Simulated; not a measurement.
Records of electronic-structure calculations.

```cif
data_te2pd
_symmetry_space_group_name_H-M 'P-3m1'
_symmetry_Int_Tables_number 164
_cell_length_a 4.0474
_cell_length_b 4.0474
_cell_length_c 5.0591
_cell_angle_alpha 90.000
_cell_angle_beta 90.000
_cell_angle_gamma 120.000
_cell_volume 71.77
loop_
_atom_site_label
_atom_site_type_symbol
_atom_site_symmetry_multiplicity
_atom_site_Wyckoff_symbol
_atom_site_fract_x
_atom_site_fract_y
_atom_site_fract_z
_atom_site_occupancy
Te1 Te 2 d 0.33333 0.66667 0.26565 1
Pd1 Pd 1 a 0.00000 0.00000 0.00000 1
_calc_subject 'Te2Pd (P-3m1): electron–phonon coupling and resistivity'
_calc_method 'DFT PBEsol, scalar-relativistic, plane waves, PAW'
_calc_program 'unnamed code'
_calc_settings_of_one_run 'cutoff 420 eV, 9×9×6 k-mesh, Methfessel-Paxton occupations, smearing width 0.2 eV, 12×12×8 scattering mesh, 3×3×2 q-mesh'
_calc_cost '8 runs, 22 min in all on 8 threads of Arm Neoverse V1, shared host (the runs of this entry)'
_calc_notes 'The program’s warnings: eigensolver not converged and phonon interpolation lacks quadrupole term. The resistivity is not converged: the component that moves most changes by 65 % between the two finest meshes at 300 K. The Sommerfeld coefficient follows from γ = (π²/3) k_B² N(E_F)(1 + λ) with both spins counted, 4.72 with the factor and 3.25 without (mJ/(mol K²), run with q 3×3×2, k 9×9×6, scattering 12×12×8). In the run quoted no mode is imaginary at the wavevectors of the 3×3×2 mesh; another run of the session found or stopped at an imaginary mode. A coarser run stopped at an imaginary mode, so the soft modes hang on the meshes. Only scattering by harmonic phonons counts; impurities, grain boundaries and thermal expansion are left out.'
_calc_run 'PBEsol, q 3×3×2, k 9×9×6, scattering 12×12×8'
_calc_coupling_constant_lambda '0.454'
_calc_log_mean_phonon_energy_omega_log '10.9 meV'
_calc_states_at_the_fermi_level '0.689 states/eV/spin/cell'
_calc_resistivity_at_300_k '16.6, 16.6, 17.6 μΩ cm (xx, yy, zz)'
_calc_drude_plasma_energy '5.76, 5.76, 5.66 eV (xx, yy, zz)'
_calc_resistivity_times_mean_free_path '13.2, 13.2, 12.7 × 10⁻¹⁶ Ω m² (xx, yy, zz)'
_calc_hall_coefficient_at_300_k '-22, -22, -19 (field along x, y, z) × 10⁻¹¹ m³/C'
_calc_change_between_its_two_finest_scattering_meshes 'λ 1680 %, resistivity at 300 K 65 %'
_calc_time_of_that_run '12 min'
```

[Logs are printed without paths, hosts, clocks, repeated set-up lines and the standing remarks that a program may print on its own settings, such as how far it seeks lower states.]

[Hosts, paths, dates, database ids (printed as entryN), source tags and the programs' standing remarks are cut or masked in the printed files.]
